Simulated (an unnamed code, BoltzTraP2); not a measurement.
# CdCl2: band edges, effective masses and transport, part 2 of 4

How do electrons and holes move in CdCl2? Find the band edges, their curvature and the transport coefficients against doping.

unnamed code; DFT PBEsol, scalar-relativistic, plane waves, PAW.

So far, gap on the ground-state mesh (eV): step 2 (a first look on a coarse mesh) 3.27; step 3 (relaxing the structure) 3.62; step 4 (tighter thresholds) 3.62. The relaxed cell has a = 3.820, c = 18.754 Å (conventional setting).

The database entry behind the starting cell has ideal inner coordinates that were not refined, so it need not match the best structure at ambient conditions.

## (5) Bands over the whole zone

A mesh of 18×18×18 points at fixed density shows where the extrema lie and feeds the interpolation.

Contents of input.yaml:

```yaml
crystal:
  lattice:
    - [1.9101738638, 1.1028392155, 6.2512478698]
    - [-1.9101738638, 1.1028392155, 6.2512478698]
    - [0.0, -2.2056789679, 6.251247775]
  atoms:
    - { symbol: Cd, position: [1.0, 0.0, 0.0] }
    - { symbol: Cl, position: [0.2572714186, 0.2572714186, 0.2572714186] }
    - { symbol: Cl, position: [0.7427285814, 0.7427285814, 0.7427285814] }
kpoints:
  mp_grid: { grid: [9, 9, 9] }
  band_path:
    path:
      - [[0.0, 0.0, 0.0], [0.5, 0.5, 0.5], [0.81258421, 0.18741579, 0.5]]
      - [[0.5, -0.18741579, 0.18741579], [0.5, 0.0, 0.0], [0.0, 0.0, 0.0], [0.3437079, -0.3437079, 0.0]]
      - [[0.6562921, 0.0, 0.3437079], [0.5, 0.0, 0.5], [0.0, 0.0, 0.0]]
    npoints: 8
hamiltonian:
  xc: pbesol
scf:
  occupations: { method: gaussian, width: 0.01 }
  n_extra_bands: 9
output:
  eigenvalues: true
  boltztrap: { nscf_kmesh: [18, 18, 18] }
checkpoint:
  read: start.run
  write: ck
  compress: false
  write_wavefunctions: false
  write_every: 100000
```

Launch:

```sh
> dft run input.yaml --threads 2 --pin off --max-ram 5120MiB --backend cpu --events-out ev --progress --plain --runs-dir out
```

Numbers of over 12 decimals in the logs are rounded to 6 here.

The program printed:

```text
Warning: checkpoint.read: basis.xc_grid differs: saved 2, current 1 (points along each axis for each point of the dense box; where the key is left out runs that use forces, runs that use the stress, dielectric runs by a finite field, finite-displacement phonons, runs of phonons.displacement_patterns under a GGA or a meta-GGA, phonons by method: dfpt, dielectric runs by the response, runs on support functions, runs on [...]
[...]
Crystal: 3 atoms, lattice volume = 79.014 Å³
Basis set: ecut = 420 eV, 1527 PW (Γ), FFT grids on a1−a3, a2−a3, a3
Bands: 26, of which v1, the nominal top of the filled ones, is band 17 counted from 1 (16 counted from 0)
Symmetry: 12 space group operations
[...]
k-points: 85 of 729
[...]
SCF iter   2: F=-10308.942607 eV  HF=-10308.942607 eV  |F-HF|=3.46e-11  |Δ(HF+E_count)|=   2.94e-8  Δρ=3.53e-7  dr2=8.17e-11  ethr=1.00e-12  ⟨swp⟩=5.6  Hψ=8133  notcnv=0
SCF 1 converged in 2 iterations: F = -10308.942607 eV  dr2 = 8.17e-11
[...]
NSCF: frozen V_eff on 59 k-points
[...]
SCF converged after 2 iterations
Free energy (F): -10308.942607 eV
[...]
Internal energy: -10308.942607 eV  (E = F + TS)
E sigma→0 (E₀):  -10308.942607 eV
Fermi energy:    4.910008 eV
[...]
--- Band table (eV; the first three rows and the last of 85) ---
  k-point 0: bands = [... 13 lower, 2.4884, 2.7501, 3.0541, 3.0541, 6.7215, 9.2374, 12.2105, 12.2105, ... 5 higher]
  k-point 1: bands = [... 13 lower, 2.3942, 2.6860, 2.8482, 3.0306, 7.1386, 9.6673, 11.5324, 12.4132, ... 5 higher]
  k-point 2: bands = [... 13 lower, 2.1292, 2.1409, 2.8066, 2.9932, 7.8933, 10.3066, 11.2020, 12.8345, ... 5 higher]
  k-point 84: bands = [... 13 lower, 2.2360, 2.3398, 2.8361, 3.0858, 7.7893, 9.6202, 11.9768, 12.5336, ... 5 higher]
```

Run time: 19 s. Hardware: 2 threads of Intel Xeon Platinum 8259CL at 2.50GHz (Skylake/Cascade Lake), shared host; peak memory 0.78 GiB; 37 s of CPU time.

Electronic bands along the path, in eV, zero at the Fermi level of the run; v1 is the highest filled band, c1 the lowest empty one:

```
     point     v4     v3     v2     v1    c1    c2    c3
         Γ  -2.42  -2.16  -1.86  -1.86  1.81  4.33  7.30
   halfway  -2.45  -2.45  -1.83  -1.83  2.22  4.32  7.37
         T  -2.47  -2.47  -1.81  -1.81  2.65  4.28  7.45
   halfway  -3.17  -2.62  -2.30  -2.03  3.34  5.92  6.48
        H2  -3.90  -3.52  -2.15  -2.11  3.57  6.37  6.67
jump to H0  -3.90  -3.52  -2.15  -2.11  3.57  6.37  6.67
   halfway  -3.69  -3.42  -2.18  -2.12  3.52  6.27  7.32
         L  -3.29  -3.24  -2.22  -1.96  3.19  5.45  7.51
   halfway  -2.92  -2.85  -2.11  -1.92  3.12  5.40  6.49
         Γ  -2.42  -2.16  -1.86  -1.86  1.81  4.33  7.30
   halfway  -3.56  -2.71  -2.29  -1.86  3.36  5.75  6.39
        S0  -3.97  -3.56  -2.15  -2.12  3.59  6.48  6.63
jump to S2  -3.97  -3.56  -2.15  -2.12  3.59  6.48  6.63
   halfway  -3.64  -3.11  -2.10  -1.90  3.18  5.45  6.91
         F  -3.37  -3.05  -1.84  -1.83  2.82  4.82  7.11
   halfway  -2.89  -2.88  -1.98  -1.88  3.12  5.03  6.57
         Γ  -2.42  -2.16  -1.86  -1.86  1.81  4.33  7.30
```

The electronic bands as a text plot (rows in eV, shown from -5.2 to 5.9 only; labels by their first letter):

```
    5.6 |        +          +++++++        ++       +
    5.2 |                          +     ++          +     +++
    4.7 |       +                   +++ +             +++++   ++
    4.2 |+++++++                       +                        +
    3.8 |              +++                     ++++
    3.3 |        ++++++   +++++++++         +++    ++     +++
    2.9 |     +++                  +       +         +++++   +
    2.4 |  +++                      +    ++                   +
    1.9 |++                          ++++                      ++
    1.5 |
    1.0 |
    0.5 |
    0.1 |
   -0.4 |
   -0.8 |
   -1.3 |
   -1.8 |*********           *******************    *************
   -2.2 |***    **************************************       ****
   -2.7 |  **********             ***** *****              *****
   -3.1 |        *** **    *********     *** ***   ********  *
   -3.6 |         ***********     *         *** *** ***    **
   -4.1 |           *******     **           *******      *
   -4.5 |*********         *****   ********         ******   ****
   -5.0 |         *****************        ******************
         Γ   T        H|H    L         Γ         S|S   F        Γ
```

The path shows an indirect gap of 3.62 eV (valence top at T, conduction bottom at Γ). The least direct gap is 3.67 eV.

## (6) Effective masses

Central differences along 13 directions give the curvature at each extremum. Two step lengths are used, which the caption names.

input.yaml, the sections that differ from step 5:

```yaml
kpoints:
  mp_grid: { grid: [9, 9, 9] }
output:
  eigenvalues: true
  eigenstates:
    kpoints:
      - [0.0, 0.0, 0.0]
      - [0.002432109, -0.002432109, 0.0]
      - [0.001404179, 0.001404179, -0.002808358]
      - [0.007959336, 0.007959336, 0.007959336]
      - [0.002712665, -0.000726857, -0.001985809]
      - [0.000726857, -0.002712665, 0.001985809]
      - [0.007347861, 0.00390834, 0.0056281]
      - [-0.00390834, -0.007347861, -0.0056281]
      [... 151 more points cut here ...]
# crystal, hamiltonian, scf, checkpoint: as in step 5
```

The program printed:

```text
[...]
Crystal: 3 atoms, lattice volume = 79.014 Å³
Basis set: ecut = 420 eV, 1527 PW (Γ), FFT grids on a1−a3, a2−a3, a3
Bands: 26, of which v1, the nominal top of the filled ones, is band 17 counted from 1 (16 counted from 0)
Symmetry: 12 space group operations
[...]
k-points: 85 of 729
[...]
SCF iter   2: F=-10308.942607 eV  HF=-10308.942607 eV  |F-HF|=3.46e-11  |Δ(HF+E_count)|=   2.94e-8  Δρ=3.53e-7  dr2=8.17e-11  ethr=1.00e-12  ⟨swp⟩=5.6  Hψ=8133  notcnv=0
SCF 1 converged in 2 iterations: F = -10308.942607 eV  dr2 = 8.17e-11
[...]
SCF converged after 2 iterations
Free energy (F): -10308.942607 eV
[...]
Internal energy: -10308.942607 eV  (E = F + TS)
E sigma→0 (E₀):  -10308.942607 eV
Fermi energy:    4.910008 eV
[...]
--- Band table (eV; the first three rows and the last of 85) ---
  k-point 0: bands = [... 13 lower, 2.4884, 2.7501, 3.0541, 3.0541, 6.7215, 9.2374, 12.2105, 12.2105, ... 5 higher]
  k-point 1: bands = [... 13 lower, 2.3942, 2.6860, 2.8482, 3.0306, 7.1386, 9.6673, 11.5324, 12.4132, ... 5 higher]
  k-point 2: bands = [... 13 lower, 2.1292, 2.1409, 2.8066, 2.9932, 7.8933, 10.3066, 11.2020, 12.8345, ... 5 higher]
  k-point 84: bands = [... 13 lower, 2.2360, 2.3398, 2.8361, 3.0858, 7.7893, 9.6202, 11.9768, 12.5336, ... 5 higher]
```

It took 7.4 s on 2 threads; peak memory 0.47 GiB.

This step gave:

```
gap                             : 3.622 eV
least direct gap at the extrema : 3.667 eV
```

Principal masses from central differences at 0.008 and 0.03 1/Å; none where several bands meet, where no mass tensor could be fitted or where the gap at the point is too small for a parabola. Band extrema:

```
      band  point    k1    k2    k3  valleys in the zone  degeneracy  E - E_VBM (eV)  direct gap there (eV)  m1 (m_e)  m2 (m_e)  m3 (m_e)  DOS mass of one valley (m_e)  conductivity mass (m_e)  non-parabolicity (1/eV)
conduction      Γ     0     0     0                    1           1           3.622                  3.667     0.366     0.366     0.476                         0.399                    0.396                        -
   valence      T  -0.5  -0.5  -0.5                    1           2               0                  4.462         -         -         -                             -                        -                        -
   valence      F     0  -0.5  -0.5                    3           1          -0.021                  4.652     0.783      4.59      8.54                          3.13                     1.86                        -
```

Cartesian directions of the cell. Directional masses, by row:

```
      band  point  branch from the edge  offset from the edge (eV)  m along 100 (m_e)  m along 010 (m_e)  m along 001 (m_e)  m along 110 (m_e)  m along 101 (m_e)  m along 011 (m_e)  m along 111 (m_e)
conduction      Γ                     1                          0              0.366              0.366              0.476              0.366              0.414              0.414              0.396
   valence      T                     1                          0               10.4               10.7               9.26               10.5               9.85                8.7               11.1
   valence      T                     2                          0               0.56               0.56               9.26               0.56               1.06               1.07              0.811
   valence      F                     1                          0                2.4               3.37               1.07               2.17              0.885               1.17              0.905
   valence      F                     2                     0.0127               2.69              0.906               3.69               9.73               3.25               1.42                7.4
```

The band alignment (eV, zero at the valence-band maximum):

```
              energy (eV)
conduction Γ         3.62
   valence T         0.00
   valence T         0.00
   valence F        -0.02
   valence F        -0.03
```

The refined gap is 3.622 eV, within a few meV of the value on the ground-state mesh.

(Continued in part 3 of 4.)

[Launcher and loader lines and one remark on files are left out of these logs.]

[Logs are printed without paths, hosts, clocks, repeated set-up lines and the standing remarks that a program may print on its own settings, such as how far it seeks lower states.]

[Hosts, paths, dates, database ids (printed as entryN), source tags and the programs' standing remarks are cut or masked in the printed files.]
